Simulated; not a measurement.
## V_Si in Si (Fd-3m): charge-transition levels and formation energies

Wanted: the transition levels of a vacancy in Si (Fd-3m), from a cell of 54 host atoms with 1 Si taken out.

Main program and level: unnamed code; place-levels on PBEsol runs: charge-transition levels and formation energies with image-charge correction and potential alignment at the atomic sites.

**Measured values to reproduce.**

For Si, diamond cubic (unstructured n-type silicon wafer, reference for black silicon, 300 K), “Enhanced near-infrared absorber: two-step fabricated structured black silicon and its device application” (2018, pmc:6179974) gives, by absorptance spectroscopy with Tauc analysis: band gap (indirect optical gap from Tauc plot of Kubelka-Munk function) 1.12 eV [Extrapolated Tauc tangent of Kubelka-Munk function at room temperature; phonon-assisted …].

Report form: the programs' logs are mostly left out.

### 1. The structure

The cell holds 53 atoms: 53 Si. Cell: a = 11.527 Å, b = 11.527 Å, c = 11.527 Å, α = 60.0°, β = 60.0°, γ = 60.0°. It derives from Si (space group Fd-3m). Nearest the centre at fractional (0.500, 0.500, 0.500): Si25 at 2.35 Å, Si21 at 2.35 Å, Si9 at 2.35 Å, Si27 at 2.35 Å, Si39 at 3.84 Å, Si45 at 3.84 Å, Si33 at 3.84 Å, Si31 at 3.84 Å.

Coordinates:

```xyz
53
Lattice="0.0000 8.1506 8.1506 8.1506 0.0000 8.1506 8.1506 8.1506 0.0000" Properties=species:S:1:pos:R:3 pbc="T T T"
Si    4.0753    4.0753    4.0753
Si    2.7169    2.7169    2.7169
Si    6.7922    6.7922    4.0753
Si    5.4337    5.4337    2.7169
Si    9.5090    9.5090    4.0753
Si    8.1506    8.1506    2.7169
Si    6.7922    4.0753    6.7922
Si    5.4337    2.7169    5.4337
Si    9.5090    6.7922    6.7922
Si    8.1506    5.4337    5.4337
Si   12.2259    9.5090    6.7922
Si   10.8674    8.1506    5.4337
Si    9.5090    4.0753    9.5090
Si    8.1506    2.7169    8.1506
Si   12.2259    6.7922    9.5090
Si   10.8674    5.4337    8.1506
Si   14.9427    9.5090    9.5090
Si   13.5843    8.1506    8.1506
Si    4.0753    6.7922    6.7922
Si    2.7169    5.4337    5.4337
Si    6.7922    9.5090    6.7922
Si    5.4337    8.1506    5.4337
Si    9.5090   12.2259    6.7922
Si    8.1506   10.8674    5.4337
Si    6.7922    6.7922    9.5090
Si    5.4337    5.4337    8.1506
Si    9.5090    9.5090    9.5090
Si   12.2259   12.2259    9.5090
Si   10.8674   10.8674    8.1506
Si    9.5090    6.7922   12.2259
Si    8.1506    5.4337   10.8674
Si   12.2259    9.5090   12.2259
Si   10.8674    8.1506   10.8674
Si   14.9427   12.2259   12.2259
Si   13.5843   10.8674   10.8674
Si    4.0753    9.5090    9.5090
Si    2.7169    8.1506    8.1506
Si    6.7922   12.2259    9.5090
Si    5.4337   10.8674    8.1506
Si    9.5090   14.9427    9.5090
Si    8.1506   13.5843    8.1506
Si    6.7922    9.5090   12.2259
Si    5.4337    8.1506   10.8674
Si    9.5090   12.2259   12.2259
Si    8.1506   10.8674   10.8674
Si   12.2259   14.9427   12.2259
Si   10.8674   13.5843   10.8674
Si    9.5090    9.5090   14.9427
Si    8.1506    8.1506   13.5843
Si   12.2259   12.2259   14.9427
Si   10.8674   10.8674   13.5843
Si   14.9427   14.9427   14.9427
Si   13.5843   13.5843   13.5843
```

Screening for the image-charge correction: ε∞ = 13.29, ε0 = 13.29, computed on the host (DFPT, PBEsol).

The cell's shortest repeat is 11.5 Å.

### 2. What was run first

A transition level is the Fermi level at which two charge states cost the same, so each charge needs its own total energy, at its own relaxed structure.

Each atom starts 0.05 Å or so off its site in a random direction: a symmetric start keeps its symmetry, and would miss off-centre moves and Jahn–Teller distortions. Forces are taken at the zone centre alone. The cell holds 2 electrons more than the neutral one, with a uniform background that keeps it neutral on the whole.

One of the inputs; charge, spin and start change from state to state.

Contents of qm2.relax_smeared/input.yaml:

```yaml
crystal:
  lattice:
    - [0.0, 2.71686156, 2.71686156]
    - [2.71686156, 0.0, 2.71686156]
    - [2.71686156, 2.71686156, 0.0]
  atoms:
    - { symbol: Si, position: [0.75, 0.75, 0.75] }
    - { symbol: Si, position: [0.5, 0.5, 0.5] }
  supercell: [3, 3, 3]
  defects: [{ vacancy: 27 }]
total_charge: -2
basis:
  ecutwfc: 420
  xc_grid: 2
hamiltonian:
  xc: pbesol
kpoints:
  mp_grid: { grid: [1, 1, 1] }
scf:
  occupations: { method: fermi_dirac, width: 0.01 }
  max_iter: 60
output:
  forces: true
  charged_corrections: { epsilon: 13.29, static_epsilon: 13.29 }
relax:
  f_tol: 0.02
  max_steps: 80
  random_displacement: { amplitude: 0.05, seed: 6594 }
checkpoint:
  write: "../qm2.relax_smeared.run"
  compress: false
  write_wavefunctions: true
  write_every: 100000
```

Started as:

```sh
> dft run input.yaml --threads 4 --pin off --max-ram 6594MiB --backend cpu --events-out ev --progress --plain --runs-dir out
```

Defect states can disperse in a cell of this size, so the energy is taken again at a 2×2×2 shifted mesh, on the relaxed structure.

The run of this state that the levels use, under PBEsol:

Contents of qm2.point/input.yaml:

```yaml
crystal:
  checkpoint: "../qm2.relax_smeared.run"
  host: checkpoint
total_charge: -2
basis:
  ecutwfc: 420
  xc_grid: 2
hamiltonian:
  xc: pbesol
kpoints:
  mp_grid: { grid: [2, 2, 2], shift: [0.5, 0.5, 0.5] }
scf:
  occupations: { method: fermi_dirac, width: 0.01 }
  max_iter: 60
output:
  forces: true
  eigenvalues: true
  charged_corrections:
    epsilon: 13.29
    static_epsilon: 13.29
    defect_position: [0.5, 0.5, 0.5]
  eigenstates: { localisation: true }
  populations: true
checkpoint:
  read: "../qm2.relax_smeared.run"
  write: "../qm2.point.run"
  compress: false
  write_wavefunctions: false
  write_every: 100000
```

Relaxations under PBEsol at the zone centre alone; times on 4 threads of Arm Neoverse V2, shared host:

| charge | moment (μB) | occupations | outcome | steps | largest displacement against the far atoms (Å) | time |
| --- | --- | --- | --- | --- | --- | --- |
| −2 | 0 | fixed | not converged | - | - | 15 s |
| −2 | 0 | fermi-dirac | converged | 14 | 1.25 | 43 s |
| −2 | 2 | fixed | converged | 24 | 1.33 | 3.4 min |
| −1 | 1 | fixed | converged | 16 | 1.32 | 2.4 min |
| 0 | 0 | fixed | not converged | - | - | 12 s |
| 0 | 0 | fermi-dirac | converged | 14 | 1.31 | 42 s |
| 0 | 2 | fixed | converged | 10 | 0.63 | 80 s |
| +1 | 1 | fixed | converged | 8 | 0.76 | 65 s |
| +2 | 0 | fixed | converged | 5 | 0.24 | 15 s |
| +2 | 2 | fixed | converged | 10 | 0.75 | 72 s |

Single points under PBEsol at a 2×2×2 shifted mesh; times on 4 threads of Arm Neoverse V2, shared host:

| charge | moment (μB) | occupations | outcome | time |
| --- | --- | --- | --- | --- |
| −2 | 0 | fermi-dirac | converged | 44 s |
| −2 | 2 | fermi-dirac | converged | 2 min |
| −1 | 1 | fermi-dirac | converged | 1.9 min |
| 0 | 0 | fermi-dirac | converged | 48 s |
| 0 | 2 | fermi-dirac | converged | 2.3 min |
| +1 | 1 | fermi-dirac | converged | 1.8 min |
| +2 | 0 | fermi-dirac | converged | 44 s |
| +2 | 2 | fermi-dirac | converged | 1.9 min |

Distances (Å) from the ideal centre to the nearest atoms after relaxation with PBEsol:

| charge | moment (μB) | 1. | 2. | 3. | 4. | 5. | 6. |
| --- | --- | --- | --- | --- | --- | --- | --- |
| −2 | 0 | Si 2.22 | Si 2.23 | Si 3.57 | Si 3.58 | Si 3.75 | Si 3.76 |
| −2 | 2 | Si 2.49 | Si 2.49 | Si 2.50 | Si 3.65 | Si 3.83 | Si 3.84 |
| −1 | 1 | Si 2.46 | Si 2.47 | Si 2.48 | Si 3.64 | Si 3.83 | Si 3.83 |
| 0 | 0 | Si 2.44 | Si 2.45 | Si 2.46 | Si 3.62 | Si 3.83 | Si 3.83 |
| 0 | 2 | Si 2.44 | Si 2.45 | Si 2.97 | Si 2.98 | Si 3.82 | Si 3.82 |
| +1 | 1 | Si 2.52 | Si 2.52 | Si 2.52 | Si 3.11 | Si 3.83 | Si 3.83 |
| +2 | 0 | Si 2.59 | Si 2.59 | Si 2.59 | Si 2.59 | Si 3.85 | Si 3.85 |
| +2 | 2 | Si 2.48 | Si 2.48 | Si 2.49 | Si 3.09 | Si 3.83 | Si 3.83 |

### 3. Placing the levels, PBEsol

A charged cell interacts with its images and the background, and its potential has another zero than the host's. place-levels removes the first by a point-charge model, screened by the static dielectric constant since the ions have relaxed around the charge, and the second by comparing potentials at atoms far from the defect.

The host is a run of the defect-free crystal in the same cutoffs, grids and k-points, so that basis and sampling errors cancel in part in the differences. Chemical potentials are energies per atom of Si (diamond), run with the same functional and cutoff.

Contents of levels.point.yaml:

```yaml
host:
  run: host.point.run
states: [qm2.point.run, qm2_M2.point.run, qm1_M1.point.run, q0.point.run, q0_M2.point.run, qp1_M1.point.run, qp2.point.run, qp2_M2.point.run]
geometry_from:
  qm2.point.run: qm2.relax_smeared.run
  qm2_M2.point.run: qm2_M2.relax.run
  qm1_M1.point.run: qm1_M1.relax.run
  q0.point.run: q0.relax_smeared.run
  q0_M2.point.run: q0_M2.relax.run
  qp1_M1.point.run: qp1_M1.relax.run
  qp2.point.run: qp2.relax.run
  qp2_M2.point.run: qp2_M2.relax.run
chemical_potentials:
  Si:
    energy: -621.491642
    dataset: "<sha256 of the dataset>"
```

Started as:

```sh
> dft place-levels levels.point.yaml -- --threads 4 --pin off --max-ram 6594MiB
```

Elapsed: 2 s, on 4 threads of Arm Neoverse V2, shared host.

Levels between the charges placed, in eV above the valence top:

|  | gap (eV) | (+2/+1) | (+1/0) | (0/−1) | (−1/−2) |
| --- | --- | --- | --- | --- | --- |
| PBEsol | 0.46 | 0.00 | 0.49 | 0.52 | 0.99 |

Corrections by state:

| charge | moment (μB) | image terms and alignment (eV) | band filling (eV) | ε used | over the lowest of its charge, as the program ranks them, band filling apart (eV) |
| --- | --- | --- | --- | --- | --- |
| +2 | 0.0 | -0.020 | -0.026 | 13.29 | 0.000 |
| +1 | 1.0 | -0.132 | - | 13.29 | 0.000 |
| 0 | 0.0 | 0.000 | - | - | 0.000 |
| −1 | 1.0 | 0.381 | -0.189 | 13.29 | 0.000 |
| −2 | 0.0 | 0.973 | -0.195 | 13.29 | 0.000 |
| +2 | 2.0 | -0.096 | - | 13.29 | 0.585 |
| 0 | 2.0 | 0.000 | - | - | 0.105 |
| −2 | 2.0 | 0.983 | - | 13.29 | 0.201 |

From the program's caveats on the states, each cut to its opening words:

- charge +2, +1 (1 μB), −1 (1 μB), −2, +2 (2 μB), −2 (2 μB): how wide its charge is, is not read beside other atoms or cores, and a band state would take no correction
- charge +2: a band-filling correction moves a carrier to the host's band edge, which changes its energy by -0.026 eV
- charge +2: its alignment with the host at atomic sites is doubtful: the mean over the far sites moves by -0.1730 eV from their farther parts to their nearer, more than [...]
- charge +1 (1 μB): its alignment with the host at atomic sites is doubtful: the mean over the far sites moves by -0.0705 eV from their farther parts to their nearer, more than [...]
- charge +1 (1 μB): its moments are held at its close (magnetization.spin_locking), by a field of 0.103 eV a Bohr magneton, and its energy and levels are of the state that this [...]
- charge 0: its displacements don't fall off away from the defect: farther atoms stand 0.013 Å off the host's places
- charge −1 (1 μB): a band-filling correction moves a carrier to the host's band edge, which changes its energy by -0.189 eV
- charge −1 (1 μB): its alignment with the host at atomic sites is doubtful: the mean over the far sites moves by +0.0587 eV from their farther parts to their nearer, more than [...]
- charge −1 (1 μB): its displacements don't fall off away from the defect: farther atoms stand 0.016 Å off the host's places
- charge −1 (1 μB): its moments are held at its close (magnetization.spin_locking), by a field of 0.044 eV a Bohr magneton, and its energy and levels are of the state that this [...]
- charge −2: a band-filling correction moves a carrier to the host's band edge, which changes its energy by -0.195 eV
- charge −2: its alignment with the host at atomic sites is doubtful: the mean over the far sites moves by +0.0891 eV from their farther parts to their nearer, more than [...]
- charge +2 (2 μB): its displacements don't fall off away from the defect: farther atoms stand 0.021 Å off the host's places
- charge +2 (2 μB): its moments are held at its close (magnetization.spin_locking), by a field of 0.395 eV a Bohr magneton, and its energy and levels are of the state that this [...]

Chemical potentials of the elements' reference phases, run alike. Formation energies (elemental references), with the Fermi level at the valence top and at the conduction bottom (gap 0.46 eV):

| charge | at valence top (eV) | at conduction bottom (eV) | correction included (eV) |
| --- | --- | --- | --- |
| +2 | 4.10 | 5.02 | -0.05 |
| +1 | 4.10 | 4.56 | -0.13 |
| 0 | 4.58 | 4.58 | 0.00 |
| −1 | 5.10 | 4.64 | 0.19 |
| −2 | 6.09 | 5.16 | 0.78 |

Fermi level (eV), lowest formation energy (eV) and a bar from the least value:
```
     0.00       4.10 
     0.04       4.14 ###
     0.08       4.18 #####
     0.13       4.22 ########
     0.17       4.26 ###########
     0.21       4.31 ##############
     0.25       4.35 ################
     0.30       4.39 ###################
     0.34       4.43 ######################
     0.38       4.48 #########################
     0.42       4.52 ###########################
     0.46       4.56 ##############################
```

The lowest state changes at 0.00 eV (+2/+1) above the valence top.

### 4. A changed set-up

A choice is tested by changing it alone.

levels.try0.yaml is levels.point.yaml with these lines changed:

```diff
+epsilon: 17.68
+static_epsilon: 17.68
```

Started as:

```sh
> dft place-levels levels.try0.yaml -- --threads 4 --pin off --max-ram 6594MiB
```

Wall time 0.88 s (4 threads of Arm Neoverse V2, shared host).

The change: dielectric constants a third too high.

Levels in eV above the valence top; the changed ones are not the defect's:

|  | gap (eV) | (+2/+1) | (+1/0) | (0/−1) | (−1/−2) |
| --- | --- | --- | --- | --- | --- |
| changed | 0.46 | 0.05 | 0.51 | 0.52 | 0.96 |
| as set up | 0.46 | 0.00 | 0.49 | 0.52 | 0.99 |

The largest shift is 0.05 eV, band-filling terms included.

### 5. Summary of results

```
gap of the host                                                             : 0.46 eV (PBEsol)
level (plus 2/plus 1)                                                       : 0.00 eV above the valence top (-0.03 eV above the valence top without the band-filling term)
level (plus 1/0)                                                            : 0.49 eV above the valence top, past the conduction bottom
level (0/minus 1)                                                           : 0.52 eV above the valence top, past the conduction bottom (0.71 eV above the valence top without the band-filling term)
level (minus 1/minus 2)                                                     : 0.99 eV above the valence top, past the conduction bottom (0.99 eV above the valence top without the band-filling term)
lowest of the charges placed, just above the valence top (0.02 eV)          : +1
lowest of the charges placed, just below the conduction bottom (0.02 eV)    : +1
lowest formation energy at mid-gap of the charges run, elemental references : 4.33 eV
```

What this shows: Of the charges placed (−2, −1, 0, +1 and +2), +1 is the lowest from 0.02 eV above the valence top to 0.02 eV below the conduction bottom, a gap of 0.46 eV. (+1/0) lies 0.02 eV from a band edge, less than the doubt on such levels. States placed: +2 at 0 μB and 2 μB; +1 at 1 μB; 0 at 0 μB and 2 μB; −1 at 1 μB; −2 at 0 μB and 2 μB. Other spin states or structures, where not listed, weren't placed. The program finds carriers beyond a band edge of the host and adds a band-filling term at charge −2 (-0.19 eV), −1 (-0.19 eV) and +2 (-0.03 eV); steps to such a charge show no bound level, and a defect level inside a band would be read the same way. The program doubts the alignment of potentials for at least one state, a sign that the cell is small. Keep in mind: PBEsol makes the gap too small and tends to spread out bound carriers; force components of up to 0.80 eV/Å remain in a run at the final settings.

Calculation against experiment:

| quantity | measured | PBEsol |
| --- | --- | --- |
| band gap (least gap of the host) (eV) | 1.12 | 0.46 (-0.66 eV) |

Measured values from pmc:6179974 (2018).

**Verdict.** The band gap is off by -0.66 eV: a clear miss. Local and semilocal functionals usually give gaps below the measured ones. An optical gap can lie under the band gap by the exciton's binding. Zero-point and thermal motion shift the measured gap.

[Logs are printed without paths, hosts, clocks, repeated set-up lines and the standing remarks that a program may print on its own settings, such as how far it seeks lower states.]

[Hosts, paths, dates, database ids (printed as entryN), source tags and the programs' standing remarks are cut or masked in the printed files.]

[Where a table of states has a column of steps, it counts the stored structures, which are thinned; the runs took as many ionic steps or more.]

[A defect's name tells the site on which it was built; relaxed atoms can leave that site.]

[For some hosts the program warned that the k-mesh of the response run may be too coarse for force constants and the static dielectric constant; such warnings are not shown here.]
